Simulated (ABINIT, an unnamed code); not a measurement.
BAs (F-43m), treated twice.

```xyz
2
Lattice="0.0000 2.3885 2.3885 2.3885 0.0000 2.3885 2.3885 2.3885 0.0000" Properties=species:S:1:pos:R:3 pbc="T T T"
B     0.0000    0.0000    0.0000
As    1.1942    1.1942    1.1942
```

The cell and positions come from the Crystallography Open Database and are kept as given unless a step says otherwise.

The first (ABINIT, G0W0 on LDA, norm-conserving files, 4×4×4 mesh, 42 bands, screening to 141.5 eV, Godby-Needs plasmon pole) moved the gap on the mesh from 1.35 eV to 2.28 eV.

What gap does the second give (ABINIT, G0W0 on LDA, norm-conserving files, 4×4×4 mesh, 42 bands, screening to 141.5 eV, von der Linden-Horsch plasmon pole)?

2.29 eV, that is +0.003 eV from the first. These two treatments agree here; that need not hold for other pole counts or grids.

In the G0W0 run levels were corrected at 2 k points alone, so a gap called «on the mesh» is the least over those, and an edge elsewhere would be missed.

A denser mesh or path gives a starting gap of 1.16 eV: the GW mesh misses a band edge, so its gaps are not the fundamental one.

Measured cost of this study's runs, whether or not they are used above (ABINIT, LDA, BAs, 2 atoms, cutoff 34 Ha), all on 1 thread of Arm Neoverse V1, shared host:

| run | k-mesh | bands | screening cutoff | frequencies | runs | wall time |
| --- | --- | --- | --- | --- | --- | --- |
| SCF | 8×8×8 | – | – | – | 1 | 21 s |
| states at fixed density | 4×4×4 | 98 | – | – | 1 | 33 s |
| screening | 4×4×4 | 42 | 5.2 Ha | plasmon pole | 1 | 12 s |
| G0W0 self-energy | 4×4×4 | 42 | 5.2 Ha | plasmon pole | 2 | 3.5 to 5.3 s each |

Each time is that of one step. Some steps read the files of earlier runs, which need not all be listed here.

[Paths, hosts, dates, memory and timing lines, banners, echoed tables and standing remarks are left out of the program output.]

[Logs are printed without paths, hosts, clocks, repeated set-up lines and the standing remarks that a program may print on its own settings, such as how far it seeks lower states.]

[Runs of the session that timed out or met a known fault of the program may be left out.]

[Hosts, paths, dates, database ids (printed as entryN), source tags and the programs' standing remarks are cut or masked in the printed files.]

[G0W0 gaps are taken among the corrected bands and points alone; a level outside them can change the order at an edge.]

[Where the unnamed code stands beside ABINIT at settings called matched, ABINIT's density can come from a denser mesh and the files from another edition; pairs whose starting gaps differed by over 0.03 eV were left out, so agreement reads better than it is.]
